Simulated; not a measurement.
**MgH2 (Fm-3m): following an unstable mode**

Wanted: the energy along a soft mode of MgH2 (Fm-3m) and the structure at the end.

Program: an electronic-structure code. Level of theory: DFT PBEsol, scalar-relativistic, plane waves, norm-conserving pseudopotentials. Results are calculated unless marked as measured.

**1. Set-up**

Symmetry: Fm-3m, No. 225, cubic system. The conventional cell has a = 4.729 Å, b = 4.729 Å, c = 4.729 Å, α = 90.00°, β = 90.00°, γ = 90.00°. Nearest to Mg lie 8 H at 2.05 Å. H has 4 Mg at 2.05 Å nearest. Farther neighbours are not listed.

**2. The dispersion**

The cell comes from relaxations at this level that are not shown. Stability and thermal properties need the whole zone. Linear response on a 4×4×4 q mesh gives force constants as far as a supercell of that size would.

File input.yaml:

```yaml
crystal:
  lattice:
    - [0.0, 2.3644772613, 2.3644772613]
    - [2.3644772613, 0.0, 2.3644772613]
    - [2.3644772613, 2.3644772613, 0.0]
  atoms:
    - { symbol: Mg, position: [0.0, 0.0, 0.0] }
    - { symbol: H, position: [0.75, 0.75, 0.75] }
    - { symbol: H, position: [0.25, 0.25, 0.25] }
kpoints:
  mp_grid: { grid: [16, 16, 16] }
hamiltonian:
  xc: pbesol
  pseudopotentials: { kind: nc }
scf:
  occupations: { method: methfessel_paxton, width: 0.15 }
output:
  eigenvalues: true
phonons:
  method: dfpt
  qmesh: [4, 4, 4]
  temperatures: { t_max: 1000, t_step: 50 }
  qpath:
    path:
      - [[0.0, 0.0, 0.0], [0.5, 0.0, 0.5], [0.625, 0.25, 0.625]]
      - [[0.375, 0.375, 0.75], [0.0, 0.0, 0.0], [0.5, 0.5, 0.5], [0.5, 0.25, 0.75], [0.5, 0.0, 0.5]]
    npoints: 10
```

The run is started by

```sh
> dft run input.yaml --threads 4 --pin off --max-ram 7168MiB --backend cpu --events-out ev --progress --plain --runs-dir out
```

Numbers of over 12 decimals in the logs are rounded to 6 here.

What it wrote:

```text
Warning: phonons: the dynamical matrix that this run interpolates holds no multipole term above the dipole-dipole one, and a site of this crystal is no centre of inversion, so its interpolated transverse optical and acoustic branches and sound speeds can stay off near Gamma, and the density of states and the thermodynamics with them. What a run solves at a wave vector of phonons.qpoints, Gamma apart, where the deck admits one, is free of this, and under fd what a larger phonons.supercell samples
Engine: dft, aarch64-unknown-linux-gnu
Pseudopotentials: kind: nc
Pseudopotential: Mg, nc, valence charge 10, recommended cutoff 1142.878222 eV (normal), Mg.nc.paw (PseudoDojo's, or run here from an input of PseudoDojo's: the run reads no file of this project's for it)
Pseudopotential: H, nc, valence charge 1, recommended cutoff 979.609905 eV (normal), H.nc.paw (PseudoDojo's, or run here from an input of PseudoDojo's: the run reads no file of this project's for it)
Functional definition: PBEsol
  exchange = pbesol_x
  correlation = pbesol_c
Crystal: 3 atoms, lattice volume = 26.438 Å³
Basis set: ecut = 1142.878222 eV, 2277 PW (Γ), exchange–correlation on 80×80×80 points (8 copies of the dense FFT grid, shifted against one another)
Bands: 10, of which v1, the nominal top of the filled ones, is band 6 counted from 1 (5 counted from 0)
Symmetry: 48 space group operations
k-points: 145 of 4096
Non-local potential: Mg, projectors of the file, l = 0: 2, l = 1: 2
Non-local potential: H, projectors of the file, l = 0: 2, l = 1: 1
Initial density: superposition of atomic densities (chi_scale 0.1, normalization cell, long waves kept (reshape's long-wave potential 0.00 eV rms))
Initial wavefunctions: pseudopotential atomic-orbital guess
Functional: x = pbesol(κ = 0.804, μ = 0.123457), c = pbesol(β = 0.046)
SCF iter   1: F=—  HF=-1645.905635 eV  |F-HF|=—  |Δ(HF+E_count)|=         —  Δρ=8.41e-2  dr2=1.61e0  ethr=3.10e-3  ⟨swp⟩=5.8  Hψ=9785  notcnv=0
preconditioner: auto → none  [metal: Δε(μ)=0.082 eV  Ē_g=12.091 eV  σ=0.150 eV  W_gap=0.42  n_scr=8 (ndim 8)  ℏωp=14.4 eV  f_vac=0.000  D(μ)=0.12/eV (n_scr^D=0)  sad-step TF]
SCF iter   2: F=—  HF=-1645.527328 eV  |F-HF|=—  |Δ(HF+E_count)|=   3.78e-1  S|Δr|=    0.00e0  Δρ=4.55e-2  dr2=5.44e-1  ethr=3.10e-3  ⟨swp⟩=2.0  Hψ=3182  notcnv=0
SCF iter   3: F=—  HF=-1645.343622 eV  |F-HF|=—  |Δ(HF+E_count)|=   1.84e-1  S|Δr|=    0.00e0  Δρ=5.29e-3  dr2=2.55e-3  ethr=3.10e-3  ⟨swp⟩=2.5  Hψ=2432  notcnv=0  defer=1
SCF iter   4: F=—  HF=-1645.344881 eV  |F-HF|=—  |Δ(HF+E_count)|=   1.26e-3  S|Δr|=    0.00e0  Δρ=9.60e-4  dr2=1.05e-4  ethr=2.13e-5  ⟨swp⟩=2.3  Hψ=2117  notcnv=0  defer=1
SCF iter   5: F=—  HF=-1645.344861 eV  |F-HF|=—  |Δ(HF+E_count)|=   2.02e-5  S|Δr|=    0.00e0  Δρ=1.49e-4  dr2=5.36e-6  ethr=8.72e-7  ⟨swp⟩=2.3  Hψ=2260  notcnv=0  defer=1
SCF iter   6: F=—  HF=-1645.344859 eV  |F-HF|=—  |Δ(HF+E_count)|=   1.45e-6  S|Δr|=    0.00e0  Δρ=8.48e-6  dr2=1.24e-8  ethr=4.47e-8  ⟨swp⟩=1.9  Hψ=1661  notcnv=0  defer=1
SCF iter   7: F=—  HF=-1645.344858 eV  |F-HF|=—  |Δ(HF+E_count)|=   1.20e-6  S|Δr|=    0.00e0  Δρ=4.57e-7  dr2=2.52e-11  ethr=1.04e-10  ⟨swp⟩=2.2  Hψ=1859  notcnv=0  defer=1
SCF iter   8: F=-1645.344858 eV  HF=-1645.344858 eV  |F-HF|=4.55e-13  |Δ(HF+E_count)|=  1.36e-12  S|Δr|=    0.00e0  Δρ=5.20e-8  dr2=8.87e-14  ethr=1.00e-12  ⟨swp⟩=7.0  Hψ=7557  notcnv=0
SCF 1 converged in 8 iterations: F = -1645.344858 eV  dr2 = 8.87e-14
Initial density: read from a saved state, or passed on in memory by an earlier SCF of this step, an earlier step, the calling program or the single point that the run made first
iter 1 solved again at ethr=3.64e-8 eV; its pass at ethr=3.10e-3 eV (dr2=4.37e-6 eV) is discarded
SCF iter   1: F=—  HF=-1645.344857 eV  |F-HF|=—  |Δ(HF+E_count)|=         —  Δρ=3.36e-7  dr2=1.02e-11  ethr=3.64e-8  ⟨swp⟩=4.2  Hψ=15349  notcnv=0
eigensolver tolerance schedule: the retry pair's looser diagonalisation over-reported the residual by 428961.41 of it (diagonalisation noise at an unbounded share of the residual, at the tolerance the schedule requests for it); recorded, not acted on — ethr = c·dr2/N_el stays at c = 1.0e-1
preconditioner: auto → none  [insulator: Δε(μ)=0.104 eV  Ē_g=11.557 eV  σ=0.150 eV  W_gap=0.52  n_scr=8 (ndim 8)  ℏωp=14.4 eV  f_vac=0.000  D(μ)=0.27/eV (n_scr^D=0)  ε∞_Penn≈2.6]
SCF iter   2: F=—  HF=-1645.344858 eV  |F-HF|=—  |Δ(HF+E_count)|=   5.94e-7  S|Δr|=    0.00e0  Δρ=1.98e-7  dr2=3.70e-12  ethr=1.00e-12  ⟨swp⟩=3.7  Hψ=7107  notcnv=0
SCF iter   3: F=-1645.344858 eV  HF=-1645.344858 eV  |F-HF|=0.00e0  |Δ(HF+E_count)|=  2.27e-13  S|Δr|=    0.00e0  Δρ=1.24e-7  dr2=1.39e-12  ethr=1.00e-12  ⟨swp⟩=1.0  Hψ=3480  notcnv=0
SCF 2 converged in 3 iterations: F = -1645.344858 eV  dr2 = 1.39e-12
phonons: the bands overlap, so this run is a metal and interpolates without the dipole-dipole term. If the crystal is really an insulator or semiconductor, its LO-TO splitting is missing
NSCF: frozen V_eff on 145 k-points
WARN: eigensolver did not converge in 26 slots of this pass, the one above among them; of largest residual over every band (k=90): 1 band(s) unlocked (lowest unlocked band 9, counted from 0; max residual 2.51e-3 eV among the unlocked bands, 2.51e-3 eV over every band); of lowest unlocked band (k=1): band 9
NSCF: frozen V_eff on 349 k-points
DFPT response loops at q = (0, 0, 0) (fractional): preconditioner auto → Kerker (q_TF=auto, 2.392 Å⁻¹) (partly filled bands, converged f_vac=0.000); β = 1.00, the filter's whole step (`scf.mixing.beta` (0.50) is not read by the response loops under this deck's `scf.mixing.preconditioner`; to damp them name `kerker` or `kerker_dos`, under which they read `scf.mixing.beta`, and type it under 1.00, their step now; both keys bind the ground state too); Broyden in place of MSR1
NSCF: frozen V_eff on 4352 k-points
DFPT response loops at q = (0, 0, 0.25) (fractional): mixed as the last ones told, above
NSCF: frozen V_eff on 2196 k-points
DFPT response loops at q = (0, 0, -0.5) (fractional): mixed as the last ones told, above
NSCF: frozen V_eff on 2320 k-points
DFPT response loops at q = (0, 0.25, 0.25) (fractional): mixed as the last ones told, above
NSCF: frozen V_eff on 8192 k-points
DFPT response loops at q = (0, 0.25, -0.5) (fractional): mixed as the last ones told, above
phonons.qmesh, q = [0.0000, 0.2500, -0.5000]: its response loops start from zero, take more passes and end by a threshold: the memory limit or budget leaves too little room for the subspace of the ground state's own states beside the solves, or none could be made (phonons.method)
NSCF: frozen V_eff on 4352 k-points
DFPT response loops at q = (0, 0.25, -0.25) (fractional): mixed as the last ones told, above
NSCF: frozen V_eff on 1242 k-points
DFPT response loops at q = (0, -0.5, -0.5) (fractional): mixed as the last ones told, above
NSCF: frozen V_eff on 2320 k-points
DFPT response loops at q = (0.25, -0.5, -0.25) (fractional): mixed as the last ones told, above
SCF converged after 8 iterations
Stability not checked: this state was not tested for a lower state beside it, because cold or Methfessel-Paxton smearing, or corrected tetrahedra, fill the levels in a way that the test cannot read (fill_not_monotonic; see scf.lower_state_search)
Free energy (F): -1645.344858 eV
Harris-Foulkes:  -1645.344858 eV  (|F-HF|=4.55e-13)
Internal energy: -1645.344843 eV  (E = F + TS)
E sigma→0 (E₀):  -1645.344854 eV
Entropy (-TS):   -0.000015 eV (-0.005 meV/atom)
Fermi energy:    5.747622 eV
--- Per-component energies (eV) ---
  E_band       = -361.184304
  E_kinetic    = 954.032706
  E_local      = -1695.755771  (includes V_loc(G=0)·N_el)
  E_nonlocal   = -498.634048
  E_hartree    = 590.900730
  E_xc         = -231.727285
  E_vxc        = -302.628647  (∫ρ·V_xc dr)
  E_ewald      = -764.161176
  E_smearing   = -0.000015  (= −TS)
  E_closure    = -0.000000  (closes the sum)
  Σ components = -1645.344858   (vs F -1645.344858, Δ=0.00e0)
--- Band table (eV; the first three rows and the last of 145) ---
  k-point 0: bands = ["-70.3374", "-37.2781", "-37.2781", "-37.2781", "-4.3526", "6.8761", "15.1466", "15.1466", "15.1466", "17.7240"]
  k-point 1: bands = ["-70.3374", "-37.2789", "-37.2782", "-37.2782", "-4.2794", "6.7026", "14.7096", "15.0228", "15.0228", "17.9779"]
  k-point 2: bands = ["-70.3372", "-37.2812", "-37.2786", "-37.2786", "-4.0607", "6.1994", "13.9307", "14.7626", "14.7626", "17.3973"]
  k-point 144: bands = ["-70.3354", "-37.2921", "-37.2921", "-37.2858", "1.3079", "1.3079", "6.6034", "7.2236", "15.5997", "15.5997"]
--- Phonons (Γ-DFPT): 2 representative perturbations + reference (Σ response iterations 5) ---
  ASR residual: 1.194e-3 → 0.000e0 eV/Å²; symmetrization residual: 2.142e-6 eV/Å²
  ASR residual per site (eV/Å²): 1.19e-3 1.49e-7 1.49e-7
  Γ frequencies (cm⁻¹): 0.00 0.00 0.00 707.58 707.58 707.58 1123.54 1123.54 1123.54
--- Phonons (arbitrary-q DFPT): 8 irreducible q on the 4×4×4 mesh ---
  q = [0.0000, 0.0000, 0.0000] (star 1, of the zone-centre solve; hermiticity 1.25e-6, symmetrization 5.96e-15): -0.00 0.00 0.00 707.58 707.58 707.58 1123.54 1123.54 1123.54
  q = [0.0000, 0.0000, 0.2500] (star 8, 2 solved perturbations on 2176 of 4096 k-point pairs; hermiticity 2.20e-8, symmetrization 1.06e-12, the responses' own estimated error 1.3e-5 eV/Å²): 135.58 135.58 188.31 811.53 811.53 850.11 1077.74 1077.74 1089.17
  q = [0.0000, 0.0000, -0.5000] (star 4, 2 solved perturbations on 1098 of 4096 k-point pairs; hermiticity 2.43e-8, symmetrization 1.21e-12, the responses' own estimated error 1.3e-5 eV/Å²): 172.30 172.30 276.43 974.08 974.08 979.51 979.51 1029.30 1040.88
  q = [0.0000, 0.2500, 0.2500] (star 6, 4 solved perturbations in 3616 linear systems a pass and spin channel, the states on 1160 of 4096 k-point pairs; hermiticity 2.86e-8, symmetrization 7.82e-13, the responses' own estimated error 1.4e-5 eV/Å²): 86.40 86.40 251.13 565.69 565.69 797.72 1090.59 1159.77 1159.77
  q = [0.0000, 0.2500, -0.5000] (star 24, 4 solved perturbations in 12544 linear systems a pass and spin channel, the states on 4096 of 4096 k-point pairs; hermiticity 1.42e-6, symmetrization 4.58e-13): -376.96 178.10 220.56 278.32 649.33 688.82 1151.97 1160.61 1217.83
  q = [0.0000, 0.2500, -0.2500] (star 12, 4 solved perturbations in 6672 linear systems a pass and spin channel, the states on 2176 of 4096 k-point pairs; hermiticity 5.50e-8, symmetrization 6.72e-13, the responses' own estimated error 1.3e-5 eV/Å²): -150.23 174.01 264.05 329.43 899.88 922.87 1045.63 1085.30 1199.13
  q = [0.0000, -0.5000, -0.5000] (star 3, 4 solved perturbations in 1940 linear systems a pass and spin channel, the states on 621 of 4096 k-point pairs; hermiticity 3.73e-8, symmetrization 6.40e-13, the responses' own estimated error 1.3e-5 eV/Å²): -1276.12 197.14 197.14 333.19 333.19 355.71 1205.16 1205.16 1272.41
  q = [0.2500, -0.5000, -0.2500] (star 6, 4 solved perturbations in 3498 linear systems a pass and spin channel, the states on 1160 of 4096 k-point pairs; hermiticity 4.15e-8, symmetrization 1.38e-12, the responses' own estimated error 1.3e-5 eV/Å²): -612.04 -547.03 197.23 272.02 272.02 1007.61 1007.61 1236.29 1242.38
  sum rule: each row above includes the acoustic sum rule's correction from the zone centre's row sums; it moved no ω² by more than (3.65 cm⁻¹)²
  mesh force constants: q→R imaginary residual 6.19e-18; ASR residual 1.194e-3 → 0.000e0 eV/Å²; symmetrization residual 3.553e-15 eV/Å²
  interpolated dispersion: 62 rows × 9 modes
  density of states and harmonic sums: on the 24×24×24 q-mesh, interpolated from the force constants of a 4×4×4 supercell (no non-analytic term)
  largest difference from the sums on the solved wave vectors: F 4.80e-2 eV, S 7.72e-5 and C_V 2.90e-5 eV/K
  zero-point energy: 0.358696 eV/cell   skipped modes (ω ≤ 0): 206, of them read as no rigid motion or as one in doubt: 203 (5.054e-1 modes/cell left out, lowest -1276.12 cm⁻¹)   left out of the sums: 5.62e-2 of the cell's modes: C_V's classical limit lies that fraction below 3 k_B per atom; for a crystal, a wire or a layer, F and S can be off by more, and a phonons.interpolated_qmesh denser along its periods is the remedy for the sampling
```

The job ended after 12 min (4 threads of Arm Neoverse V2, shared host; peak memory 6.2 GiB).

In the SCF lines HF is the Harris–Foulkes energy and dr2 the Hartree energy of the density residual, in eV; the loop may stop once dr2 is under the threshold and the program's other checks hold. Hψ counts applications of the Hamiltonian.

Numbers from this step:

```
volume per atom                                         : 8.813 Å³
gap on the k-mesh                                       : 0 eV
sum-rule residual before enforcement                    : 0.001194 eV/Å²
lowest frequency on the path                            : -1276 cm⁻¹
point group                                             : m-3m
highest frequency on the path or at a solved wavevector : 1272 cm⁻¹
highest optical mode at the zone centre (no LO-TO term) : 1124 cm⁻¹
lowest optical zone-centre mode                         : 707.6 cm⁻¹
lowest mode on the q mesh (acoustic modes at Γ apart)   : -1276 cm⁻¹
```

Frequencies (cm⁻¹) solved at each irreducible wavevector; negative means imaginary. Frequencies by wavevector, by row:

```
q in reciprocal lattice units  star  mode 1  mode 2  mode 3  mode 4  mode 5  mode 6  mode 7  mode 8  mode 9
                        0 0 0     1       0       0       0   707.6   707.6   707.6    1124    1124    1124
                     0 0 0.25     8   135.6   135.6   188.3   811.5   811.5   850.1    1078    1078    1089
                     0 0 -0.5     4   172.3   172.3   276.4   974.1   974.1   979.5   979.5    1029    1041
                  0 0.25 0.25     6    86.4    86.4   251.1   565.7   565.7   797.7    1091    1160    1160
                  0 0.25 -0.5    24    -377   178.1   220.6   278.3   649.3   688.8    1152    1161    1218
                 0 0.25 -0.25    12  -150.2     174   264.1   329.4   899.9   922.9    1046    1085    1199
                  0 -0.5 -0.5     3   -1276   197.1   197.1   333.2   333.2   355.7    1205    1205    1272
              0.25 -0.5 -0.25     6    -612    -547   197.2     272     272    1008    1008    1236    1242
```

Interpolated from a 4×4×4 q mesh. Phonon branches along the path, in cm⁻¹:

```
    point  branch 1  branch 2  branch 3  branch 4  branch 5  branch 6  branch 7  branch 8  branch 9
        Γ         0         0         0       708       708       708      1124      1124      1124
  halfway        86        86       251       566       566       798      1091      1160      1160
        X     -1276       197       197       333       333       356      1205      1205      1272
  halfway     -1163       195       210       312       429       466      1196      1197      1270
        U      -872       190       239       288       605       646      1168      1176      1261
jump to K      -872       190       239       288       605       646      1168      1176      1261
  halfway        42       157       233       502       950       988      1004      1016      1158
        Γ         0         0         0       708       708       708      1124      1124      1124
  halfway       136       136       188       812       812       850      1078      1078      1089
        L       172       172       276       974       974       980       980      1029      1041
  halfway       181       228       238       461       531      1000      1000      1184      1195
        W      -612      -547       197       272       272      1008      1008      1236      1242
  halfway     -1060       180       198       218       321       678      1161      1214      1266
        X     -1276       197       197       333       333       356      1205      1205      1272
```

The phonon branches as a text plot (rows in cm⁻¹):

```
   1219 |       ****************                     ************
   1113 |********          **** ***************   ****      **
   1007 |   ***                ***           ***************
    901 |   *                *****          ***** **
    795 |  *   *           **     ***     ****      *       **
    688 |****             **      ********           *
    582 |    ***        ***      *                   **       *
    476 |       **     **       *                     *        *
    370 |       * *****        *                       *      ***
    264 |    *****     **********            *******************
    157 |  **   *********************     ***********************
     51 |*******                ***********
    -55 |                      *                             *
   -161 |                    **
   -267 |                                               *   *
   -374 |                                               *
   -480 |                   *                            * *
   -586 |        *                                       **
   -692 |                  *                               *
   -798 |
   -904 |                **                                 *
  -1011 |         **    *                                    *
  -1117 |              *                                      *
  -1223 |           ***                                        **
         Γ           X  U|K            Γ         L        W     X
```

Symmetry leaves 8 wavevectors to solve. The lowest mode among them, the acoustic zeros apart, lies at q = (0, -0.5, -0.5) and is imaginary, 1276.1i cm⁻¹, so the energy falls along it.

**3. The mode frozen in, largest atomic shift 0 Å**

The mode followed lies at q = (0, -0.5, -0.5) with frequency 1276.1i cm⁻¹, the softest among the wavevectors solved. At small amplitude the distorted cell has space group no. 137 by a symmetry search on the positions. The undistorted cell that holds it gives the zero of energy on the same k mesh.

System of this step: MgH2. The structure is cubic, space group Fm-3m (No. 225). The conventional cell has a = 4.729 Å, b = 4.729 Å, c = 4.729 Å, α = 90.00°, β = 90.00°, γ = 90.00°. Nearest to Mg lie 8 H at 2.05 Å. Nearest to H lie 4 Mg at 2.05 Å. Farther neighbours are not listed.

File input.yaml:

```yaml
crystal:
  lattice:
    - [0.0, -2.3644772613, -2.3644772613]
    - [0.0, 2.3644772613, -2.3644772613]
    - [4.7289545226, 0.0, 0.0]
  atoms:
    - { symbol: Mg, position: [0.0, 0.0, 0.0] }
    - { symbol: Mg, position: [0.5, 0.5, 0.5] }
    - { symbol: H, position: [0.0, 0.5, 0.25] }
    - { symbol: H, position: [0.5, 0.0, 0.75] }
    - { symbol: H, position: [0.0, 0.5, 0.75] }
    - { symbol: H, position: [0.5, 0.0, 0.25] }
kpoints:
  mp_grid: { grid: [10, 10, 8] }
hamiltonian:
  xc: pbesol
  pseudopotentials: { kind: nc }
scf:
  occupations: { method: methfessel_paxton, width: 0.15 }
output:
  forces: true
  stress: true
  eigenvalues: true
```

What it wrote:

```text
[...]
Crystal: 6 atoms, lattice volume = 52.877 Å³
Basis set: ecut = 1142.878222 eV, 4575 PW (Γ), exchange–correlation on 80×80×108 points (8 copies of the dense FFT grid, shifted against one another)
Bands: 18, of which v1, the nominal top of the filled ones, is band 12 counted from 1 (11 counted from 0)
Symmetry: 32 space group operations
[...]
k-points: 105 of 800
[...]
k-point 0: bands = [... 8 lower, -4.3484, 0.0279, 3.4971, 5.2628, 6.8845, 10.4215, 10.4215, 13.7018, ... 2 higher]
  k-point 1: bands = [... 8 lower, -4.2509, -0.3428, 3.5826, 5.8221, 6.6636, 10.5110, 10.5110, 13.8008, ... 2 higher]
  k-point 2: bands = [... 8 lower, -3.9603, -1.1523, 3.8361, 6.1165, 7.1973, 10.7794, 10.7794, 13.5743, ... 2 higher]
  k-point 104: bands = [... 8 lower, 1.3135, 1.3135, 1.3135, 1.3135, 6.6061, 6.6061, 7.2253, 7.2253, ... 2 higher]
[key lines of the parts left out:]
SCF converged after 7 iterations
Free energy (F): -3290.688089 eV
Fermi energy:    5.741627 eV
P = ⅓ Tr σ = 0.0422 GPa (0.422 kbar)
```

Wall time 3.7 s (4 threads); peak memory 0.56 GiB.

Numbers from this step:

* pressure: 0.04222 GPa
* energy from the undistorted cell: 0 meV/atom

The run ends at a pressure of 0.04 GPa.

[end of part 1 of 3]

[Logs are printed without paths, hosts, clocks, repeated set-up lines and the standing remarks that a program may print on its own settings, such as how far it seeks lower states.]

[Hosts, paths, dates, database ids (printed as entryN), source tags and the programs' standing remarks are cut or masked in the printed files.]
